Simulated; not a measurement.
## Mg (P6_3/mmc, 2 atoms in the cell): optical mode 1 E2g against strain, fitted and tested on a withheld row

System: Mg (P6_3/mmc, 2 atoms in the cell), 2 Mg in the cell. From the study “Mg (P6_3/mmc, 2 atoms in the cell): modes against biaxial strain in the (0001) plane, that of a and b”.

Method: DFT LDA, scalar-relativistic, plane waves, PAW; PAW set soft_1. Settings shared by all rows: cutoff 420 eV, 15×15×8 k-mesh. These are harmonic frequencies at zero temperature: anharmonic shifts, linewidths and thermal expansion are left out. The PAW files were made for PBE; the program adapts parts of them to the functional of the run, but their partial waves stay those of PBE, an approximation that was not tested in this session. Only the zone centre was solved, so an instability at another wavevector cannot show here.

Optical modes are counted from below at rest and tracked from member to member by their patterns, and modes that stay within 0.3 cm⁻¹ of each other stand once; labels, where given, are those at rest; the edges not held and the atoms are relaxed in each cell; all runs use 15×15×8 k points and Methfessel-Paxton smearing of 0.2 eV.

Computed values, one withheld:

```csv
strain (%),optical mode 1 E2g (cm⁻¹)
-4,123.47
-3,126.68
-2,129.46
-1,131.57
0,133.13
1,?
2,134.94
3,135.32
4,135.99
```

**Question.** Fit the rows given and predict the optical mode 1 E2g at strain = 1 %.

**Law.** A mode that keeps its pattern shifts smoothly with strain, linearly at first; a cubic holds the slope and its change. In symbols, ω = c0 + c1 x + c2 x² + c3 x³, x in %, with optical mode 1 E2g in cm⁻¹.

**Fit.** Least squares on 8 rows gives c0 = 133.048, c1 = 1.2895, c2 = -0.21216 and c3 = 0.017178.

```csv
strain (%),computed,fit,computed − fit
-4,123.47,123.396,0.074
-3,126.68,126.806,-0.126
-2,129.46,129.483,-0.023
-1,131.57,131.529,0.041
0,133.13,133.048,0.082
2,134.94,134.916,0.024
3,135.32,135.471,-0.151
4,135.99,135.911,0.079
```

At zero strain the mode shifts by 1.29 cm⁻¹, or 0.969 %, for each percent of strain.

**Prediction.** At strain = 1 % the law predicts 134.143 cm⁻¹. The computed value is 134.36 cm⁻¹, 0.217 above the prediction (0.2 % of it). The row lies between fitted rows, so this is an interpolation. The miss is 2.5 times the rms residual of the fit, 0.087.

Wall times in the study that this comes from, which may hold more runs than are used here (LDA, Mg, 2 atoms, k-mesh 15×15×8, cutoff 420 eV), all on 4 threads of Intel Xeon at 2.50GHz (Skylake/Cascade Lake), shared host:

| run | runs | wall time |
| --- | --- | --- |
| cell relaxation | 10 | 8 to 11 s each |
| DFPT phonons | 9 | 22 to 24 s each |

[Logs are printed without paths, hosts, clocks, repeated set-up lines and the standing remarks that a program may print on its own settings, such as how far it seeks lower states.]

[Hosts, paths, dates, database ids (printed as entryN), source tags and the programs' standing remarks are cut or masked in the printed files.]
